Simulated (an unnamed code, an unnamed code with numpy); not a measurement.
# Band extrema and thermoelectric coefficients of SnO2, part 2 of 2

Aim: where do the bands of SnO2 have their extrema, how heavy are electrons and holes, and what Seebeck coefficient follows?

unnamed code; DFT PBEsol, scalar-relativistic, plane waves, PAW; PAW set soft_1.

So far, gap on the ground-state mesh (eV): step 2 (a first look on a coarse mesh) 0.532; step 3 (relaxing the structure) 0.925; step 4 (tight relaxation) 0.925.

## (5) Band mesh and path

A mesh of 8×8×8 points at fixed density shows where the extrema lie and feeds the interpolation.

The input, input.yaml:

```yaml
crystal:
  lattice:
    - [-3.2113611903, 3.3719414294, 3.371943563]
    - [3.2113611903, -3.3719414294, 3.371943563]
    - [3.2113611903, 3.3719414294, -3.371943563]
  atoms:
    - { symbol: Sn, position: [0.9999573648, 0.2499573648, 0.75] }
    - { symbol: Sn, position: [4.26352e-05, 0.7500426352, 0.25] }
    - { symbol: Sn, position: [0.5, 0.5, 0.5] }
    - { symbol: Sn, position: [0.5, 0.0, 0.0] }
    - { symbol: O, position: [0.1936991247, 0.1937310176, 0.5000318929] }
    - { symbol: O, position: [0.6937453364, 0.7500460212, 0.9436993152] }
    - { symbol: O, position: [0.1936991247, 0.6936672318, 0.9999681071] }
    - { symbol: O, position: [0.3063467059, 0.7500460212, 0.5563006848] }
    - { symbol: O, position: [0.6936532941, 0.2499539788, 0.4436993152] }
    - { symbol: O, position: [0.3062546636, 0.2499539788, 0.0563006848] }
    - { symbol: O, position: [0.8063008753, 0.3063327682, 3.18929e-05] }
    - { symbol: O, position: [0.8063008753, 0.8062689824, 0.4999681071] }
kpoints:
  mp_grid: { grid: [6, 6, 6] }
  band_path:
    path:
      - [[0.0, 0.0, 0.0], [0.5, 0.5, -0.5], [0.47675544, 0.52324456, -0.47675544]]
      - [[-0.47675544, 0.47675544, 0.47675544], [0.0, 0.0, 0.0], [0.49999968, -0.49999968, 0.49999968]]
      - [[0.0, 0.0, 0.0], [0.0, 0.5, 0.0], [0.25, 0.25, 0.25], [0.5, 0.0, 0.0], [0.0, 0.0, 0.0], [0.0, 0.0, 0.5], [0.25, 0.25, 0.25]]
    npoints: 8
hamiltonian:
  xc: pbesol
  pseudopotentials: { kind: paw, paw: { folder: soft_1 }, xc_functional: pbe }
scf:
  occupations: { method: gaussian, width: 0.01 }
  n_extra_bands: 18
output:
  eigenvalues: true
  boltztrap: { nscf_kmesh: [8, 8, 8] }
basis:
  ecutwfc: 600.0
checkpoint:
  read: start.run
  write: ck
  compress: false
  write_wavefunctions: false
  write_every: 100000
```

Command:

```
dft run input.yaml --threads 4 --pin off --max-ram 16384MiB --backend cpu --events-out ev --progress --plain --runs-dir out
```

Numbers of over 12 decimals in the logs are rounded to 6 here.

The log of the run:

```text
Warning: checkpoint.read: basis.xc_grid differs: saved 2, current 1 (points along each axis for each point of the dense box; where the key is left out runs that use forces, runs that use the stress, dielectric runs by a finite field, finite-displacement phonons, runs of phonons.displacement_patterns under a GGA or a meta-GGA, phonons by method: dfpt, dielectric runs by the response, runs on support functions, runs on [...]
[...]
Crystal: 12 atoms, lattice volume = 146.053 Å³
Basis set: ecut = 600 eV, 4889 PW (Γ)
Bands: 70, of which v1, the nominal top of the filled ones, is band 52 counted from 1 (51 counted from 0)
Symmetry: 8 space group operations
[...]
k-points: 46 of 216
[...]
SCF iter   2: F=-28286.504394 eV  HF=-28286.504394 eV  |F-HF|=3.17e-10  |Δ(HF+E_count)|=   1.34e-7  Δρ=5.85e-7  dr2=4.25e-10  ethr=1.00e-12  ⟨swp⟩=7.1  Hψ=12384  notcnv=0
SCF 1 converged in 2 iterations: F = -28286.504394 eV  dr2 = 4.25e-10
[...]
NSCF: frozen V_eff on 83 k-points
[...]
SCF converged after 2 iterations
Free energy (F): -28286.504394 eV
[...]
Internal energy: -28286.504394 eV  (E = F + TS)
E sigma→0 (E₀):  -28286.504394 eV
Fermi energy:    9.590121 eV
[...]
--- Band table (eV; the first three rows and the last of 46) ---
  k-point 0: bands = [... 48 lower, 8.3108, 8.3567, 8.3567, 9.1277, 10.0525, 13.6954, 13.6954, 14.9947, ... 14 higher]
  k-point 1: bands = [... 48 lower, 8.2771, 8.3108, 8.3787, 9.0170, 10.8621, 13.8475, 13.9223, 15.0184, ... 14 higher]
  k-point 2: bands = [... 48 lower, 8.2516, 8.3522, 8.4387, 8.8140, 12.2156, 13.9639, 14.4959, 15.1343, ... 14 higher]
  k-point 45: bands = [... 48 lower, 7.8855, 7.8855, 8.2386, 8.2386, 13.6712, 13.6712, 15.0103, 15.0103, ... 14 higher]
```

Elapsed: 27 s, on 4 threads of Arm Neoverse V2, shared host; peak memory 1.1 GiB.

The electronic bands at the labelled points (eV, zero at the Fermi level of the run; v1 is the highest filled band, c1 the lowest empty one):

```csv
point,v4,v3,v2,v1,c1,c2,c3,c4
Γ,-1.28,-1.23,-1.23,-0.46,0.46,4.11,4.11,5.41
halfway,-1.50,-1.49,-1.28,-0.94,2.58,4.67,4.89,5.43
X,-1.71,-1.71,-1.35,-1.35,4.08,4.08,5.42,5.42
halfway,-1.70,-1.70,-1.35,-1.35,4.08,4.08,5.34,5.49
F2,-1.70,-1.70,-1.35,-1.35,4.09,4.09,5.26,5.57
jump to Σ0,-1.70,-1.70,-1.35,-1.35,4.09,4.09,5.26,5.57
halfway,-1.31,-1.29,-1.29,-0.91,2.92,4.37,4.37,6.14
Γ,-1.28,-1.23,-1.23,-0.46,0.46,4.11,4.11,5.41
halfway,-1.50,-1.49,-1.28,-0.94,2.58,4.67,4.89,5.43
Y0,-1.71,-1.71,-1.35,-1.35,4.08,4.08,5.42,5.42
jump to Γ,-1.28,-1.23,-1.23,-0.46,0.46,4.11,4.11,5.41
halfway,-1.33,-1.23,-1.22,-0.67,1.94,4.36,4.59,5.49
R,-1.30,-1.30,-0.97,-0.97,3.81,3.81,5.43,5.43
halfway,-1.34,-1.34,-1.07,-1.07,4.12,4.12,5.30,5.30
W,-1.28,-1.28,-1.28,-1.28,4.80,4.80,4.80,4.80
halfway,-1.27,-1.27,-1.15,-1.15,4.04,4.04,5.44,5.44
S,-1.19,-1.19,-1.09,-1.09,3.68,3.68,5.69,5.69
halfway,-1.42,-1.42,-1.20,-0.75,1.80,4.72,4.72,4.93
Γ,-1.28,-1.23,-1.23,-0.46,0.46,4.11,4.11,5.41
halfway,-1.33,-1.23,-1.22,-0.67,1.94,4.36,4.59,5.49
T,-1.30,-1.30,-0.97,-0.97,3.81,3.81,5.43,5.43
halfway,-1.34,-1.34,-1.07,-1.07,4.12,4.12,5.30,5.30
W,-1.28,-1.28,-1.28,-1.28,4.80,4.80,4.80,4.80
```

The path shows a direct gap of 0.92 eV (valence top at Γ, conduction bottom at Γ).

## (6) Curvature at the band edges

Central differences along 13 directions give the curvature at each extremum. Two step lengths are used, which the caption names.

input.yaml, the sections that differ from step 5:

```yaml
kpoints:
  mp_grid: { grid: [6, 6, 6] }
output:
  eigenvalues: true
  eigenstates:
    kpoints:
      - [0.0, 0.0, 0.0]
      - [-0.004088832, 0.004088832, 0.004088832]
      - [0.004293289, -0.004293289, 0.004293289]
      - [0.004293292, 0.004293292, -0.004293292]
      - [0.000144573, -0.000144573, 0.005927055]
      - [-0.005927055, 0.005927055, -0.000144573]
      - [0.000144575, 0.005927057, -0.000144575]
      - [-0.005927057, -0.000144575, 0.005927057]
      [... 98 more points cut here ...]
# crystal, hamiltonian, scf, basis, checkpoint: as in step 5
```

The log of the run:

```text
[...]
Crystal: 12 atoms, lattice volume = 146.053 Å³
Basis set: ecut = 600 eV, 4889 PW (Γ)
Bands: 70, of which v1, the nominal top of the filled ones, is band 52 counted from 1 (51 counted from 0)
Symmetry: 8 space group operations
[...]
k-points: 46 of 216
[...]
SCF iter   2: F=-28286.504394 eV  HF=-28286.504394 eV  |F-HF|=3.17e-10  |Δ(HF+E_count)|=   1.34e-7  Δρ=5.85e-7  dr2=4.25e-10  ethr=1.00e-12  ⟨swp⟩=7.1  Hψ=12384  notcnv=0
SCF 1 converged in 2 iterations: F = -28286.504394 eV  dr2 = 4.25e-10
[...]
SCF converged after 2 iterations
Free energy (F): -28286.504394 eV
[...]
Internal energy: -28286.504394 eV  (E = F + TS)
E sigma→0 (E₀):  -28286.504394 eV
Fermi energy:    9.590121 eV
[...]
--- Band table (eV; the first three rows and the last of 46) ---
  k-point 0: bands = [... 48 lower, 8.3108, 8.3567, 8.3567, 9.1277, 10.0525, 13.6954, 13.6954, 14.9947, ... 14 higher]
  k-point 1: bands = [... 48 lower, 8.2771, 8.3108, 8.3787, 9.0170, 10.8621, 13.8475, 13.9223, 15.0184, ... 14 higher]
  k-point 2: bands = [... 48 lower, 8.2516, 8.3522, 8.4387, 8.8140, 12.2156, 13.9639, 14.4959, 15.1343, ... 14 higher]
  k-point 45: bands = [... 48 lower, 7.8855, 7.8855, 8.2386, 8.2386, 13.6712, 13.6712, 15.0103, 15.0103, ... 14 higher]
```

The job ended after 23 s (4 threads; peak memory 1.2 GiB; 89 s of CPU time).

This step gave:

```
gap                             : 0.9248 eV
least direct gap at the extrema : 0.9248 eV
```

Principal masses from central differences at 0.008 and 0.03 1/Å; none where several bands meet, where no mass tensor could be fitted or where the gap at the point is too small for a parabola. Band extrema:

```csv
band,point,k1,k2,k3,valleys in the zone,degeneracy,E - E_VBM (eV),direct gap there (eV),m1 (m_e),m2 (m_e),m3 (m_e),DOS mass of one valley (m_e),conductivity mass (m_e),non-parabolicity (1/eV)
conduction,Γ,0,0,0,1,1,0.9248,0.9248,0.168,0.186,0.186,0.18,0.18,-
valence,Γ,0,0,0,1,1,0,0.9248,1.26,1.26,1.75,1.41,1.39,-
```

Cartesian directions of the cell. Directional masses, by row:

```csv
band,point,branch from the edge,offset from the edge (eV),m along 100 (m_e),m along 010 (m_e),m along 001 (m_e),m along 110 (m_e),m along 101 (m_e),m along 011 (m_e),m along 111 (m_e)
conduction,Γ,1,0,0.168,0.186,0.186,0.177,0.177,0.186,0.18
valence,Γ,1,0,1.75,1.26,1.26,1.47,1.47,1.26,1.39
```

Band alignment, in eV, zero at the valence-band maximum:

```csv
,energy (eV)
conduction Γ,0.93
valence Γ,0.00
```

The refined gap is 0.925 eV, within a few meV of the value on the ground-state mesh.

## (7) Transport from the interpolated bands

The bands are interpolated by star functions and summed on a fine mesh. With rigid bands and one relaxation time τ, the Seebeck coefficient is free of τ and the conductivities scale with it.

This step: DFT PBEsol, scalar-relativistic, plane waves, PAW; PAW set soft_1 (unnamed code with numpy post-processing).

Numbers from this step:

```
hole density-of-states mass at 300 K     : 1.48 m_e, all valleys
electron density-of-states mass at 300 K : 0.181 m_e, all valleys; rough where light
gap used                                 : 0.9248 eV
```

Rigid bands, constant relaxation time; rows that the mesh does not resolve are left out. Transport, by row:

```csv
T (K),"doping (cm^-3, + holes)",mu - E_VBM (eV),S x (uV/K),S y (uV/K),S z (uV/K),sigma/tau x (1/(Ω m s)),sigma/tau y (1/(Ω m s)),sigma/tau z (1/(Ω m s)),kappa_e/tau x (W/(m K s)),kappa_e/tau y (W/(m K s)),kappa_e/tau z (W/(m K s)),S² sigma/tau x (W/(m K² s)),S² sigma/tau y (W/(m K² s)),S² sigma/tau z (W/(m K² s)),"R_H, B along z (cm³/C)",Lorenz number (1e-8 V²/K²),conductivity mass (m_e),minority/majority carriers,mean S with tau ~ 1/DOS (uV/K)
300,-1.00e21,2.201,-8.3,-8.7,-8.7,8.17e19,6.75e19,6.75e19,6.12e14,4.96e14,4.96e14,5.66e9,5.14e9,5.14e9,-0.00629,2.47,0.39,4.80e-39,-1.3
300,-3.00e20,1.613,-17.4,-14.8,-14.8,3.19e19,2.74e19,2.74e19,2.31e14,1.94e14,1.94e14,9.62e9,5.99e9,5.99e9,-0.0206,2.38,0.293,1.20e-28,-5.3
300,1.00e17,0.1581,744.3,740.4,740.4,1.41e15,2.00e15,2.00e15,7.96e9,1.11e10,1.11e10,7.81e8,1.10e9,1.10e9,61.7,1.85,1.56,2.60e-12,686.5
300,1.00e18,0.0984,546,542.2,542.1,1.41e16,2.00e16,2.00e16,7.97e10,1.11e11,1.11e11,4.20e9,5.89e9,5.89e9,6.17,1.85,1.56,2.50e-14,488.3
300,3.00e18,0.0696,451.8,447.9,447.9,4.23e16,6.00e16,6.00e16,2.39e11,3.32e11,3.32e11,8.63e9,1.20e10,1.20e10,2.06,1.85,1.56,2.80e-15,394.3
300,1.00e19,0.0372,349.4,345.6,345.6,1.40e17,1.99e17,1.99e17,8.01e11,1.11e12,1.11e12,1.72e10,2.38e10,2.38e10,0.617,1.87,1.57,2.40e-16,292.6
300,3.00e19,0.005,258.7,255,255,4.19e17,5.92e17,5.92e17,2.43e12,3.35e12,3.35e12,2.80e10,3.85e10,3.85e10,0.205,1.9,1.58,2.30e-17,203.6
300,1.00e20,-0.0383,167.3,163.9,163.9,1.37e18,1.91e18,1.91e18,8.28e12,1.14e13,1.14e13,3.83e10,5.13e10,5.13e10,0.0611,1.99,1.63,1.30e-18,117
300,3.00e20,-0.0972,100,97,97,3.90e18,5.34e18,5.34e18,2.55e13,3.43e13,3.43e13,3.90e10,5.02e10,5.02e10,0.0199,2.15,1.74,4.40e-20,57
300,1.00e21,-0.2064,55.1,49.1,49.1,1.15e19,1.50e19,1.50e19,8.35e13,1.04e14,1.04e14,3.49e10,3.61e10,3.61e10,0.00547,2.33,2.04,1.90e-22,16.7
600,-3.00e20,1.608,-32.3,-31.5,-31.5,3.17e19,2.69e19,2.69e19,4.57e14,3.87e14,3.87e14,3.30e10,2.68e10,2.68e10,-0.0208,2.4,0.297,1.50e-14,-10.8
600,-1.00e20,1.29,-56.7,-57.2,-57.2,1.27e19,1.08e19,1.08e19,1.76e14,1.49e14,1.49e14,4.08e10,3.53e10,3.53e10,-0.0627,2.31,0.247,2.10e-11,-27.6
600,-3.00e19,1.09,-108.5,-109.5,-109.5,4.37e18,3.67e18,3.67e18,5.53e13,4.66e13,4.66e13,5.15e10,4.40e10,4.40e10,-0.209,2.11,0.216,3.30e-9,-67.5
600,-3.00e18,0.9002,-273.5,-274.7,-274.7,4.76e17,3.96e17,3.96e17,5.34e12,4.47e12,4.47e12,3.56e10,2.99e10,2.99e10,-2.09,1.88,0.2,1.30e-6,-222.6
600,-1.00e18,0.8375,-365,-366.3,-366.3,1.60e17,1.33e17,1.33e17,1.77e12,1.48e12,1.48e12,2.13e10,1.78e10,1.78e10,-6.28,1.85,0.199,1.30e-5,-312.2
600,-1.00e17,0.7158,-561.7,-562.8,-562.8,1.61e16,1.33e16,1.33e16,1.81e11,1.53e11,1.53e11,5.07e9,4.22e9,4.22e9,-62.7,1.9,0.198,0.0014,-508.2
600,1.00e17,0.3755,812.7,817.3,817.3,1.32e15,1.78e15,1.78e15,6.73e10,6.19e10,6.19e10,8.70e8,1.19e9,1.19e9,50.3,6.52,1.73,0.0014,335.2
600,1.00e18,0.2564,647.7,639.4,639.4,1.29e16,1.76e16,1.76e16,1.60e11,1.93e11,1.93e11,5.42e9,7.20e9,7.20e9,5.99,1.89,1.76,1.40e-5,573.3
600,3.00e18,0.1994,553.5,545.1,545.1,3.88e16,5.28e16,5.28e16,4.66e11,5.68e11,5.68e11,1.19e10,1.57e10,1.57e10,2,1.85,1.76,1.50e-6,484
600,1.00e19,0.1364,450.3,441.9,441.8,1.29e17,1.76e17,1.76e17,1.55e12,1.89e12,1.89e12,2.62e10,3.43e10,3.43e10,0.599,1.85,1.76,1.40e-7,381.5
600,3.00e19,0.0773,357.2,348.6,348.6,3.86e17,5.24e17,5.24e17,4.65e12,5.67e12,5.67e12,4.92e10,6.37e10,6.37e10,0.199,1.86,1.77,1.50e-8,288.7
600,1.00e20,0.0073,258.7,249.8,249.8,1.27e18,1.71e18,1.71e18,1.56e13,1.89e13,1.89e13,8.49e10,1.07e11,1.07e11,0.0594,1.9,1.8,1.10e-9,191
600,3.00e20,-0.0697,177.6,167.4,167.4,3.68e18,4.87e18,4.87e18,4.75e13,5.61e13,5.61e13,1.16e11,1.36e11,1.36e11,0.0194,1.98,1.89,8.50e-11,110.8
600,1.00e21,-0.1891,111.1,95.4,95.4,1.13e19,1.40e19,1.40e19,1.57e14,1.76e14,1.76e14,1.39e11,1.27e11,1.27e11,0.00537,2.16,2.15,2.50e-12,42.4
900,-3.00e20,1.6,-48.2,-47.2,-47.2,3.15e19,2.67e19,2.67e19,6.68e14,5.62e14,5.62e14,7.32e10,5.95e10,5.95e10,-0.0209,2.35,0.299,1.10e-9,-17
900,-1.00e20,1.277,-83.7,-84.2,-84.2,1.25e19,1.06e19,1.06e19,2.49e14,2.10e14,2.10e14,8.74e10,7.52e10,7.52e10,-0.0629,2.21,0.251,2.10e-7,-43.5
900,-3.00e19,1.065,-149.8,-150.9,-150.9,4.21e18,3.54e18,3.54e18,7.62e13,6.43e13,6.43e13,9.45e10,8.07e10,8.07e10,-0.21,2.01,0.225,1.10e-5,-100.8
900,-1.00e19,0.9394,-229.7,-231,-231,1.47e18,1.23e18,1.23e18,2.52e13,2.12e13,2.12e13,7.76e10,6.57e10,6.57e10,-0.63,1.91,0.215,1.60e-4,-177
900,-3.00e18,0.8307,-327.2,-328.4,-328.4,4.50e17,3.77e17,3.77e17,7.66e12,6.51e12,6.51e12,4.82e10,4.06e10,4.06e10,-2.1,1.91,0.211,0.0022,-272.6
900,-1.00e18,0.7424,-416.5,-416.6,-416.6,1.54e17,1.29e17,1.29e17,3.02e12,2.74e12,2.74e12,2.67e10,2.24e10,2.24e10,-6.15,2.29,0.21,0.02,-363.1
900,-1.00e17,0.6161,-499.6,-472.8,-472.8,3.22e16,2.75e16,2.75e16,2.85e12,3.32e12,3.32e12,8.04e9,6.14e9,6.14e9,-27.7,12.1,-,0.51,-497.7
900,1.00e17,0.5641,-418.9,-337.8,-337.8,1.84e16,1.64e16,1.64e16,4.40e12,5.08e12,5.08e12,3.22e9,1.87e9,1.87e9,-41.3,31.6,-,0.51,-547.6
900,1.00e18,0.4396,407.6,485.7,485.7,1.53e16,1.83e16,1.83e16,5.18e12,4.62e12,4.62e12,2.55e9,4.31e9,4.31e9,-5.25,30.9,1.66,0.021,-483.1
900,3.00e18,0.3557,577.9,577.2,577.2,3.68e16,4.68e16,4.68e16,2.72e12,2.43e12,2.43e12,1.23e10,1.56e10,1.56e10,1.34,6.45,1.95,0.0024,45.2
900,1.00e19,0.262,514,499.4,499.4,1.19e17,1.53e17,1.53e17,2.82e12,2.92e12,2.92e12,3.14e10,3.81e10,3.81e10,0.566,2.27,1.99,2.10e-4,368.3
900,3.00e19,0.1753,423.8,407.9,407.9,3.55e17,4.55e17,4.55e17,6.76e12,7.37e12,7.37e12,6.37e10,7.58e10,7.58e10,0.193,1.89,2,2.30e-5,333.8
900,1.00e20,0.0766,323.6,307.1,307.1,1.17e18,1.49e18,1.49e18,2.19e13,2.39e13,2.39e13,1.23e11,1.41e11,1.41e11,0.0578,1.86,2.03,2.00e-6,240.2
900,3.00e20,-0.0228,237.3,219.8,219.8,3.43e18,4.30e18,4.30e18,6.49e13,7.05e13,7.05e13,1.93e11,2.08e11,2.08e11,0.0189,1.9,2.11,1.80e-7,153.7
900,1.00e21,-0.158,157,137.2,137.2,1.07e19,1.26e19,1.26e19,2.07e14,2.21e14,2.21e14,2.64e11,2.37e11,2.37e11,0.00533,2.01,2.36,9.60e-9,71.3
```

Mean of the diagonal. Table of Seebeck coefficient by p-type doping:

```csv
p-type doping (cm^-3),300 K (μV/K),600 K (μV/K),900 K (μV/K)
1.0e17,742,816,-365
1.0e18,543,642,460
3.0e18,449,548,577
1.0e19,347,445,504
3.0e19,256,352,413
1.0e20,165,253,313
3.0e20,98,171,226
1.0e21,51.1,101,144
```

The density of states has structure finer than the step of the table below, so its rows give means over 0.1 eV, whole bins alone (the curve runs from -1.5 to 2.42 eV). Peaks (eV: height): -1.24: 22.3, -1.06: 19.0, -0.76: 25.2.

Density of states against energy, zero at the valence-band maximum; means over each step:

```csv
energy (eV),density of states (states/eV/cell)
-1.4,12.0
-1.3,16.1
-1.2,17.5
-1.1,16.0
-1.0,13.9
-0.9,19.0
-0.8,24.2
-0.7,13.6
-0.6,6.16
-0.5,4.48
-0.4,2.91
-0.3,1.93
-0.2,1.20
-0.1,0.665
0.0,0.137
0.1,0
0.2,0
0.3,0
0.4,0
0.5,0
0.6,0
0.7,0
0.8,0
0.9,0.00230
1.0,0.0220
1.1,0.0364
1.2,0.0531
1.3,0.0682
1.4,0.0849
1.5,0.0996
1.6,0.118
1.7,0.132
1.8,0.153
1.9,0.169
2.0,0.193
2.1,0.211
2.2,0.229
2.3,0.261
```

The hot, lightly doped rows show conduction by both carriers. Its onset is set by the gap, which a semilocal level does not get right.

Settings: bands on 8×8×8 points, 578 star functions (5 a point), sums on 48×50×50; no shift of the gap.

The thermal density-of-states mass of electrons, 0.18 mₑ, agrees with 0.18 mₑ from the curvature and the valley count.

## (8) Summary of results

```json
{
  "gap": "0.925 eV, direct",
  "valence-band maximum": "Γ",
  "conduction-band minimum": "Γ",
  "electron masses (mₑ)": "0.168, 0.186, 0.186",
  "hole masses (mₑ)": "1.26, 1.26, 1.75",
  "Seebeck coefficient at 300 K, p-type 1e19 cm⁻³ (x, y, z)": "349, 346, 346 µV/K"
}
```

**Reading.** SnO2 has a direct gap of 0.92 eV at this level, from Γ to Γ, with conductivity masses of 0.18 mₑ (from the curvature) for electrons and 1.4 mₑ for holes. The conduction valley is nearly isotropic. At low doping and high temperature, carriers excited across this gap cut the Seebeck coefficient and raise the Lorenz number. Between 1e17 and 1e18 cm⁻³ the Seebeck coefficient of holes falls by 198 µV/K, the (k/e) ln 10 = 198 µV/K a decade of a non-degenerate gas. The Lorenz number goes from 1.85 there (1.86 for one parabolic band at constant τ) to 2.33 at 1e21 cm⁻³, near the degenerate limit of 2.44, in 1e-8 V²/K². Semilocal functionals usually give gaps that are too small, and light masses that are too light along with them. Spin–orbit coupling is left out, which can shift and split bands of the heavier elements. The PAW files were made for PBE, whichever functional acts on the valence electrons. The relaxation ended in space group P4_2/mnm.

[Launcher and loader lines and one remark on files are left out of these logs.]

[Logs are printed without paths, hosts, clocks, repeated set-up lines and the standing remarks that a program may print on its own settings, such as how far it seeks lower states.]

[Hosts, paths, dates, database ids (printed as entryN), source tags and the programs' standing remarks are cut or masked in the printed files.]
